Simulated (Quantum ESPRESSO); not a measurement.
# Near-edge structure at the Be K edge of Be (Beryllium, P6_3/mmc), part 2 of 4

What does one-electron theory with a core hole give for the Be K edge of Be (Beryllium, P6_3/mmc)?

Quantum ESPRESSO 7.5; X-ray absorption near-edge structure, plane-wave PAW LDA, one-electron final states by a Lanczos continued fraction.

So far. Step 2 (Ground state of the crystal): The mesh shows no gap, so the system is treated as a metal and the core electron is put at the Fermi level (neutral cell). Step 3 (Spectrum without a core hole, Be atom 1): Main maxima below 24 eV (height): 2.5 eV (0.59), 7.0 eV (0.85), 11.0 eV (1.11), 15.6 eV (2.66) and 22.7 eV (0.86). A K edge sees empty p states on the absorber.

## 6. The atom with a core hole

Level of this step: all-electron atom with a core hole and its PAW potential, LDA, scalar-relativistic (Quantum ESPRESSO).

The frozen core must hold the hole, so the absorber gets a data set of its own.

Be.lda-n-kjpaw-1sch.ld1.in

```
&input
   title='Be', zed=4., rel=1, iswitch=3, dft='PZ',
   config='1s1 2s2 2p1'
/
&inputp
   file_pseudopw='Be.lda-n-kjpaw-1sch.UPF', author='',
   lpaw=.true.,
   pseudotype=3,
   lloc=-1,
   rcloc=0.9,
   which_augfun='PSQ',
   rmatch_augfun_nc=.true.,
   nlcc=.true.,
   new_core_ps=.true.,
   rcore=1.2,
   tm=.true.,
   zval=3,
   lgipaw_reconstruction=.true., use_paw_as_gipaw=.true.
/
4
2S  1  0  2.00  0.00  1.40  1.80  0.0
2S  2  0  0.00  6.50  1.40  1.80  0.0
2P  2  1  1.00  0.00  1.70  1.80  0.0
2P  2  1  0.00  6.30  1.70  1.80  0.0
```

The run is started by

```
$ ld1.x < Be.lda-n-kjpaw-1sch.ld1.in > Be.lda-n-kjpaw-1sch.ld1.out
```

What it wrote:

```text
     [... banner and references ...]
PAW data will be used for GIPAW calculation
     --------------------------- All-electron run ----------------------------

     Be
     scalar relativistic calculation

     atomic number is  4.00
     dft =PZ   lsd =0 sic =0 latt =0  beta=0.20 tr2=1.0E-14
     Exchange-correlation= PZ
                           (   1   1   0   0   0   0   0)
     mesh =1041 r(mesh) = 100.85720 a.u. xmin = -7.00 dx = 0.01250
     1 Ry =  13.60569312 eV, c = 137.03599908

     n l     nl                  e(Ry)          e(Ha)          e(eV)
     1 0     1S 1( 1.00)       -10.0231        -5.0116      -136.3719
     2 0     2S 1( 2.00)        -0.6026        -0.3013        -8.1987
     2 1     2P 1( 1.00)        -0.3187        -0.1593        -4.3360

     final scf error:  9.4E-15 reached in  23 iterations

     Etot =     -20.246821 Ry,     -10.123410 Ha,    -275.472027 eV

     Ekin =      20.019801 Ry,      10.009900 Ha,     272.383262 eV
     Encl =     -46.578626 Ry,     -23.289313 Ha,    -633.734485 eV
     Eh   =       9.776597 Ry,       4.888298 Ha,     133.017373 eV
     Exc  =      -3.464592 Ry,      -1.732296 Ha,     -47.138176 eV

     normalization and overlap integrals

     s(1S/1S) =  1.000000  <r> =   0.3930  <r2> =    0.2083  r(max) =   0.2563
     s(1S/2S) = -0.000058
     s(2S/2S) =  1.000000  <r> =   2.1552  <r2> =    5.5878  r(max) =   1.6925
     s(2P/2P) =  1.000000  <r> =   2.2104  <r2> =    6.2684  r(max) =   1.5507

     ------------------------ End of All-electron run ------------------------

     --------------------- Generating PAW atomic setup --------------------

      Generating local potential from pseudized AE potential:
      Matching radius rcloc =   0.9000

[...]
(   1   1   0   0   0   0   0)
     mesh =1041 r(mesh) = 100.85720 a.u. xmin = -7.00 dx = 0.01250
     1 Ry =  13.60569312 eV, c = 137.03599908

     n l     nl                  e(Ry)          e(Ha)          e(eV)
[...]
final scf error:  9.4E-15 reached in  23 iterations

     Etot =     -20.246821 Ry,     -10.123410 Ha,    -275.472027 eV

     Ekin =      20.019801 Ry,      10.009900 Ha,     272.383262 eV
     Encl =     -46.578626 Ry,     -23.289313 Ha,    -633.734485 eV
     Eh   =       9.776597 Ry,       4.888298 Ha,     133.017373 eV
     Exc  =      -3.464592 Ry,      -1.732296 Ha,     -47.138176 eV

     normalization and overlap integrals

     s(1S/1S) =  1.000000  <r> =   0.3930  <r2> =    0.2083  r(max) =   0.2563
     s(1S/2S) = -0.000058
     s(2S/2S) =  1.000000  <r> =   2.1552  <r2> =    5.5878  r(max) =   1.6925
     s(2P/2P) =  1.000000  <r> =   2.2104  <r2> =    6.2684  r(max) =   1.5507

     ------------------------ End of All-electron run ------------------------

     ---------------------- Testing the pseudopotential ----------------------

     Be
     scalar relativistic calculation

     atomic number is  4.00   valence charge is  3.00
     dft = SLA  PZ   NOGX NOGC   lsd =0 sic =0 latt =0  beta=0.20 tr2=1.0E-14
     mesh =1041 r(mesh) = 100.85720 xmin = -7.00 dx = 0.01250

     n l     nl             e AE (Ry)        e PS (Ry)    De AE-PS (Ry)
     1 0     2S   1( 2.00)       -0.60259       -0.60259        0.00000
     2 1     2P   1( 1.00)       -0.31869       -0.31869        0.00000

     eps = 1.3E-15  iter =  3

     Etot =     -20.246821 Ry,     -10.123410 Ha,    -275.472027 eV
     Etotps =    -6.665767 Ry,      -3.332884 Ha,     -90.692381 eV

     Ekin =       5.081042 Ry,       2.540521 Ha,      69.131094 eV
     Encl =     -12.063194 Ry,      -6.031597 Ha,    -164.128116 eV
     Ehrt =       3.780977 Ry,       1.890488 Ha,      51.442811 eV
     Ecxc =      -3.464592 Ry,      -1.732296 Ha,     -47.138170 eV
     (Ecc =      -0.105260 Ry,      -0.052630 Ha,      -1.432134 eV)

     ---------------------- End of pseudopotential test ----------------------
```

Wall time 0.78 s (1 MPI rank of Intel Xeon Platinum 8488C (Sapphire Rapids), shared host); peak memory 0.12 GiB.

Removing the core electron and adding it to the valence shell costs the free atom 117.7 eV.

## 7. Supercell with XCH, Be atom 1

The holes are 5.3 Å apart. The excited electron is kept in the cell, where it fills the lowest empty states and screens the hole.

scf.in

```
&control
   calculation='scf', prefix='x', pseudo_dir='../pp', outdir='tmp', tprnfor=.true.
/
&system
   ibrav=0, nat=16, ntyp=2, nbnd=21
   ecutwfc=40, ecutrho=220
   occupations='smearing', smearing='mv', degauss=0.015
/
&electrons
   conv_thr=1.6e-07, electron_maxstep=120
   mixing_beta=0.5
/
ATOMIC_SPECIES
Be0 1.0 Be.lda-n-kjpaw-1sch.UPF
Be 1.0 Be.lda-n-kjpaw.UPF
CELL_PARAMETERS angstrom
  0.00000000 -3.95825571 -3.58420000
  0.00000000 3.95825571 -3.58420000
  4.57060000 0.00000000 3.58420000
ATOMIC_POSITIONS crystal
Be0  0.66666667 0.83333333 0.25000000
Be   0.16666667 0.33333333 0.25000000
Be   0.91666667 0.08333333 0.75000000
Be   0.54166667 0.20833333 0.50000000
Be   0.29166667 0.95833333 0.00000000
Be   0.41666667 0.58333333 0.75000000
Be   0.04166667 0.70833333 0.50000000
Be   0.79166667 0.45833333 0.00000000
Be   0.70833333 0.04166667 0.00000000
Be   0.20833333 0.54166667 0.00000000
Be   0.95833333 0.29166667 0.50000000
Be   0.58333333 0.41666667 0.25000000
Be   0.33333333 0.16666667 0.75000000
Be   0.45833333 0.79166667 0.50000000
Be   0.08333333 0.91666667 0.25000000
Be   0.83333333 0.66666667 0.75000000
K_POINTS automatic
6 6 6 0 0 0
```

The run is started by

```
$ OMP_NUM_THREADS=1 mpirun --oversubscribe --bind-to none -np 4 pw.x -nk 4 -in scf.in > scf.out
```

What it wrote:

```text
     [... banner and references ...]
[banner, memory and clock lines left out]
using ibrav=0 with symmetry is DISCOURAGED, use correct ibrav instead

     G-vector sticks info

     bravais-lattice index     =            0
     lattice parameter (alat)  =      10.0909  a.u.
     unit-cell volume          =     875.1770 (a.u.)^3
     number of atoms/cell      =           16
     number of atomic types    =            2
     number of electrons       =        33.00
     number of Kohn-Sham states=           21
     kinetic-energy cutoff     =      40.0000  Ry
     charge density cutoff     =     220.0000  Ry
     scf convergence threshold =      1.6E-07
     mixing beta               =       0.5000
     number of iterations used =            8  plain     mixing
     Exchange-correlation= SLA  PZ   NOGX NOGC
                           (   1   1   0   0   0   0   0)

     celldm(1)=  10.090904  celldm(2)=   0.000000  celldm(3)=   0.000000
     celldm(4)=   0.000000  celldm(5)=   0.000000  celldm(6)=   0.000000

     crystal axes: (cart. coord. in units of alat)
               a(1) = (   0.000000  -0.741264  -0.671214 )
               a(2) = (   0.000000   0.741264  -0.671214 )
               a(3) = (   0.855937   0.000000   0.671214 )

     reciprocal axes: (cart. coord. in units 2 pi/alat)
               b(1) = (  0.584155 -0.674524 -0.744919 )
               b(2) = (  0.584155  0.674524 -0.744919 )
               b(3) = (  1.168310  0.000000  0.000000 )

     PseudoPot. #1 for Be:     Pseudo is Projector augmented-wave + core cor, Zval =  3.0

     PseudoPot. #2 for Be:     Pseudo is Projector augmented-wave + core cor, Zval =  2.0

[...]
Davidson diagonalization with overlap
     ethr =  4.24E-08,  avg # of iterations =  5.0

     total energy              =    -103.93883492 Ry
     estimated scf accuracy    <       0.00000355 Ry

     iteration #  8     ecut=    40.00 Ry     beta= 0.50
     Davidson diagonalization with overlap
     ethr =  1.08E-08,  avg # of iterations =  4.4

     End of self-consistent calculation

          k = 0.0000 0.0000 0.0000 (  3711 PWs)   bands (ev):

    -3.5553   0.8764   1.3738   1.3849   1.4454   1.8877   1.9011   1.9161
     1.9410   1.9650   1.9798   2.7327   3.2855   4.5138   8.1105   8.4310
     8.7338   9.2023   9.5738   9.5742  10.1561

     [... bands of 45 further k-points ...]

     the Fermi energy is     8.3853 ev

!    total energy              =    -103.93883646 Ry
     total all-electron energy =      -458.919821 Ry
     estimated scf accuracy    <       0.00000014 Ry
     smearing contrib. (-TS)   =      -0.00004028 Ry
     internal energy E=F+TS    =    -103.93879619 Ry

     The total energy is F=E-TS. E is the sum of the following terms:
     one-electron contribution =      33.52544142 Ry
     hartree contribution      =       0.38655513 Ry
     xc contribution           =     -26.73794128 Ry
     ewald contribution        =     -52.02693702 Ry
     one-center paw contrib.   =     -59.08591443 Ry

     convergence has been achieved in   8 iterations

     Forces acting on atoms (cartesian axes, Ry/au):

     atom    1 type  1   force =    -0.00000000    0.00054115    0.00000000
     atom    2 type  2   force =     0.00000000    0.00104469   -0.00000000
     atom    3 type  2   force =    -0.01142495   -0.00576786    0.00000000
[...]
atom   15 type  2   force =     0.00000000    0.01205429    0.01382248
     atom   16 type  2   force =    -0.00000000   -0.01051885   -0.00000000

     Total force =     0.042754     Total SCF correction =     0.000174

     XML data file, charge density, pseudopotentials, collected wavefunctions
```

It took 25 s on 4 MPI ranks; peak memory 0.11 GiB.

Energy with the hole: -6243.922 eV, cores included.

## 8. Spectrum with XCH, Be atom 1

The Lanczos recursion gives the spectrum without computing empty bands; each polarisation needs a run of its own on the full k mesh. xe0 is set between filled and empty states, and states below it are cut, here at the Fermi level, which holds the excited electron. The file of filecore holds the core orbital, taken from the hole-free data set.

xspectra.in

```
&input_xspectra
   calculation='xanes_dipole', edge='K'
   prefix='x', outdir='tmp', xiabs=1, xe0=8.3853
   xonly_plot=.false., x_save_file='xanes.sav'
   xniter=3000, xcheck_conv=20, xerror=0.005
   xcoordcrys=.false., xepsilon(1)=1, xepsilon(2)=0, xepsilon(3)=0
/
&plot
   xnepoint=413, xemin=-10, xemax=45, terminator=.true., cut_occ_states=.true.
   xgamma=0.4
/
&pseudos
   filecore='../Be.wfc'
/
&cut_occ
   cut_desmooth=0.1, cut_stepl=0.05, cut_stepu=0.05, cut_ierror=1e-5
/
7 7 7 0 0 0
```

xspectra_1.in, as its differences from xspectra.in of step 8:

```diff
@@ -5,3 +5,3 @@
    xniter=3000, xcheck_conv=20, xerror=0.005
-   xcoordcrys=.false., xepsilon(1)=1, xepsilon(2)=0, xepsilon(3)=0
+   xcoordcrys=.false., xepsilon(1)=0, xepsilon(2)=1, xepsilon(3)=0
 /
```

xspectra_2.in, as its differences from xspectra_1.in of step 8:

```diff
@@ -5,3 +5,3 @@
    xniter=3000, xcheck_conv=20, xerror=0.005
-   xcoordcrys=.false., xepsilon(1)=0, xepsilon(2)=1, xepsilon(3)=0
+   xcoordcrys=.false., xepsilon(1)=0, xepsilon(2)=0, xepsilon(3)=1
 /
```

The run is started by

```
$ OMP_NUM_THREADS=1 mpirun --oversubscribe --bind-to none -np 4 xspectra.x -nk 4 -in xspectra.in > xspectra.out
```

What it wrote:

```text
     [... banner and references ...]
Reading input_file

     calculation: xanes_dipole

     xepsilon  [cartesian coordinates]:   1.000000   0.000000   0.000000

     xonly_plot: FALSE
        => complete calculation: Lanczos + spectrum plot

     filecore (core-wavefunction file): ../Be.wfc

     main plot parameters:
        cut_occ_states: TRUE
        gamma_mode:  constant
        -> using xgamma [eV]:  0.40
        xemin [eV]: -10.00
        xemax [eV]:  45.00
        xnepoint:  413
        xe0 [eV]:   8.385300 (energy zero read in input file)

     WARNING: variable ef_r is obsolete

                      Reading SCF save directory: x.save

     tmp/x.save/

     Exchange-correlation= PZ
                           (   1   1   0   0   0   0   0)

     G-vector sticks info

                           Getting the Fermi energy

     From SCF save directory:
        ehomo [eV]:    8.7391 (highest occupied level)
        elumo [eV]:    8.7512 (lowest occupied level)
        ef    [eV]:    8.7391

     -> ef (in eV) will be written in x_save_file

                           Energy zero of the spectrum

     -> ef will NOT be used as energy zero of the spectrum
       (because xe0 read in input file)

     G-vector sticks info

     bravais-lattice index     =            0
     lattice parameter (alat)  =      10.0909  a.u.
     unit-cell volume          =     875.1770 (a.u.)^3
     number of atoms/cell      =           16
     number of atomic types    =            2
     number of electrons       =        33.00
     number of Kohn-Sham states=           21
     kinetic-energy cutoff     =      40.0000  Ry
     charge density cutoff     =     220.0000  Ry
     Exchange-correlation= PZ
                           (   1   1   0   0   0   0   0)

     celldm(1)=  10.090904  celldm(2)=   0.000000  celldm(3)=   0.000000
     celldm(4)=   0.000000  celldm(5)=   0.000000  celldm(6)=   0.000000

     crystal axes: (cart. coord. in units of alat)
               a(1) = (   0.000000  -0.741264  -0.671214 )
               a(2) = (   0.000000   0.741264  -0.671214 )
               a(3) = (   0.855937   0.000000   0.671214 )

     reciprocal axes: (cart. coord. in units 2 pi/alat)
               b(1) = (  0.584155 -0.674524 -0.744919 )
               b(2) = (  0.584155  0.674524 -0.744919 )
               b(3) = (  1.168310  0.000000  0.000000 )

     PseudoPot. #1 for Be:     Pseudo is Projector augmented-wave + core cor, Zval =  3.0

     PseudoPot. #2 for Be:     Pseudo is Projector augmented-wave + core cor, Zval =  2.0

     atomic species   valence    mass     pseudopotential
     Be0               3.00     1.00000     Be( 1.00)
     Be                2.00     1.00000     Be( 1.00)

      4 Sym. Ops. (no inversion) found

   Cartesian axes

     site n.     atom                  positions (alat units)
         1        Be0    tau(   1) = (   0.2139844   0.1235439  -0.8390176  )
         2        Be     tau(   2) = (   0.2139844   0.1235439  -0.1678035  )
         3        Be     tau(   3) = (   0.6419531  -0.6177196  -0.1678035  )
         4        Be     tau(   4) = (   0.4279687  -0.2470879  -0.1678035  )
         5        Be     tau(   5) = (   0.0000000   0.4941757  -0.8390176  )
         6        Be     tau(   6) = (   0.6419531   0.1235439  -0.1678035  )
[...]
14        Be     tau(  14) = (   0.4279687   0.2470879  -0.5034105  )
        15        Be     tau(  15) = (   0.2139844   0.6177196  -0.5034105  )
        16        Be     tau(  16) = (   0.6419531  -0.1235439  -0.5034105  )

     number of k points=   343  Marzari-Vanderbilt smearing, width (Ry)=  0.0150

     Number of k-points >= 100: set verbosity='high' to print them.

     Dense  grid:    48165 G-vectors     FFT dimensions: (  48,  48,  54)

     Smooth grid:    29935 G-vectors     FFT dimensions: (  48,  48,  48)

     The potential is recalculated from file :
     tmp/x.save/charge-density

     Starting wfcs are   64 atomic wfcs
     Checking if some PAW data can be deallocated...

               Reading core wavefunction file for the absorbing atom

     ../Be.wfc successfully read

                              Attributing the PAW radii
                     for the absorbing atom [units: Bohr radius]

        PAW proj 1: r_paw(l= 0)= 2.70  (1.5*r_cut)
        PAW proj 2: r_paw(l= 0)= 2.70  (1.5*r_cut)
        PAW proj 3: r_paw(l= 1)= 2.70  (1.5*r_cut)
        PAW proj 4: r_paw(l= 1)= 2.70  (1.5*r_cut)

        NB: The calculation will not necessary use all these r_paw values.
            - For a edge in the electric-dipole approximation,
              only the r_paw(l=1) values are used.
            - For a K edge in the electric-quadrupole approximation,
              only the r_paw(l=2) values are used.

            - For a L2 or L3 edge in the electric-quadrupole approximation,

              all projectors (s, p and d) are used.

                          Starting XANES calculation
                     in the electric dipole approximation

     Method of calculation based on the Lanczos recursion algorithm
        - STEP 1: Construction of a kpoint-dependent Lanczos basis,
          in which the Hamiltonian is tridiagonal (each 'iter'
          corresponds to the calculation of one more Lanczos vector)
        - STEP 2: Calculation of the cross-section as a continued fraction
          averaged over the k-points.

     ... Begin STEP 1 ...

        Radial transition matrix element(s) used in the calculation of the
        initial vector of the Lanczos basis (|tilde{phi}_abs> normalized)
        | For PAW proj. (l=1) #1: radial matrix element =   0.376091870
        | For PAW proj. (l=1) #2: radial matrix element =   0.291512799

NB: the    86 k-point are not all listed below because npool=  4
        |-------------------------------------------------------------
        ! k-point #     1:  ( 0.0000,  0.0000,  0.0000),  0.0058,   1
        |-------------------------------------------------------------
 okvan= T
        |   Norm of the initial Lanczos vector: 0.42025956E+00
        |   Estimated error at iter     20:   1.01025932
        |   Estimated error at iter     40:   0.57545013
        |   Estimated error at iter     60:   0.17052995
        |   Estimated error at iter     80:   0.24215497
        |   Estimated error at iter    100:   0.11862103
[...]
!   => CONVERGED at iter    220 with error=  0.00128701
        |-------------------------------------------------------------
        ! k-point #     2:  ( 0.1669,  0.0000,  0.0000),  0.0058,   1
        |-------------------------------------------------------------
 okvan= T
        |   Norm of the initial Lanczos vector: 0.42059824E+00
[...]
!   => CONVERGED at iter    320 with error=  0.00422164
        |-------------------------------------------------------------
     [... 83 further k-points ...]
        ! k-point #    86:  ( 0.6676,  0.3854, -0.6385),  0.0058,   1
        |-------------------------------------------------------------
 okvan= T
        |   Norm of the initial Lanczos vector: 0.42051351E+00
[...]
|   Estimated error at iter    360:   0.00661850
        |   Estimated error at iter    380:   0.00512919
        |   Estimated error at iter    400:   0.00554153
        !   => CONVERGED at iter    420 with error=  0.00346112

     Results of STEP 1 successfully written in x_save_file
     x_save_file name:
     ->  xanes.sav
     x_save_file version:  2

     ... End STEP 1 ...

     ... Begin STEP 2 ...

     The spectrum is calculated using the following parameters:
        xe0 [eV]:    8.3853
        the occupied states are elimintate from the spectrum
        xemin [eV]: -10.00
        xemax [eV]:  45.00
        xnepoint:  413
        constant broadening parameter [eV]:    0.400
        Core level energy [eV]:  -111.5
         (from electron binding energy of neutral atoms in X-ray data booklet)

     Cross-section successfully written in xanes.dat

     ... End STEP 2 ...

                                END JOB XSpectra
```

It took 6.1 min on 4 MPI ranks; peak memory 0.1 GiB; 24 min of CPU time.

The Be K spectrum, Be atom 1, excited-electron core hole (neutral cell) (energy from the energy zero of the input (xe0, at the border of filled and empty states); intensity scaled to a mean of 1 over the first 20 eV; the points at xe0, where the cut of filled states can leave a spike, are interpolated; polarised curves are means over the symmetry-equivalent atoms):

```csv
E (eV),isotropic,ε ⊥ c,ε ∥ c
-2.00,0.06,0.06,0.06
-1.25,0.09,0.09,0.10
-0.50,0.19,0.18,0.22
0.25,0.65,0.61,0.74
1.00,0.97,0.86,1.19
1.75,0.88,0.83,0.97
2.50,0.88,0.90,0.85
3.25,1.01,1.03,0.97
4.00,1.03,1.09,0.92
4.75,1.32,1.39,1.20
5.50,1.28,1.46,0.92
6.25,1.22,1.29,1.07
7.00,1.24,1.31,1.09
7.75,1.35,1.38,1.28
8.50,1.34,1.39,1.23
9.25,1.32,1.34,1.27
10.00,1.23,1.25,1.21
10.75,1.23,1.19,1.31
11.50,1.38,1.20,1.75
12.25,1.88,1.65,2.35
13.00,1.64,1.53,1.86
13.75,1.27,1.19,1.42
14.50,0.90,0.88,0.92
15.25,0.64,0.66,0.60
16.00,0.50,0.55,0.39
16.75,0.48,0.53,0.39
17.50,0.39,0.40,0.37
18.25,0.26,0.21,0.35
19.00,0.25,0.22,0.33
19.75,0.30,0.27,0.35
20.50,0.40,0.38,0.45
21.25,0.55,0.56,0.54
22.00,0.55,0.60,0.45
22.75,0.46,0.51,0.36
23.50,0.37,0.41,0.28
24.25,0.36,0.42,0.24
25.00,0.37,0.44,0.23
25.75,0.45,0.52,0.30
26.50,0.48,0.52,0.42
27.25,0.59,0.56,0.64
28.00,0.56,0.50,0.68
28.75,0.56,0.52,0.65
29.50,0.55,0.52,0.63
30.25,0.53,0.53,0.55
31.00,0.58,0.60,0.54
31.75,0.49,0.51,0.45
```

Main maxima below 24 eV (height): 0.9 eV (0.97), 2.1 eV (0.92), 4.8 eV (1.33), 7.8 eV (1.35), 8.6 eV (1.34) and 12.3 eV (1.90). 

The total-energy difference is 114.59 eV. One term is added: -4.44 eV, since the hole is spin-paired here and a spin-polarised one costs that much less in the free atom (computed apart). The photon energy is then 110.16 eV. The tabulated edge of the element is 111.5 eV. The functional leaves an error in such absolute values: in the free atom LDA prices this hole 1.6 eV below PBE (computed apart), and PBE is itself good to a few eV.

[end of part 2 of 4]

[Banner, clock and machine lines of the logs are left out without a mark of their own.]

[Logs are printed without paths, hosts, clocks, repeated set-up lines and the standing remarks that a program may print on its own settings, such as how far it seeks lower states.]

[Hosts, paths, dates, database ids (printed as entryN), source tags and the programs' standing remarks are cut or masked in the printed files.]

[Lists of maxima count a maximum above −3 eV only where it reaches 4 % of the highest in the window and stands out from its surroundings by 2 % of it (1.5 % where it reaches 55 %); shoulders and weaker maxima are passed over, and of the rest the first, up to two pre-edge ones and the few strongest are named.]
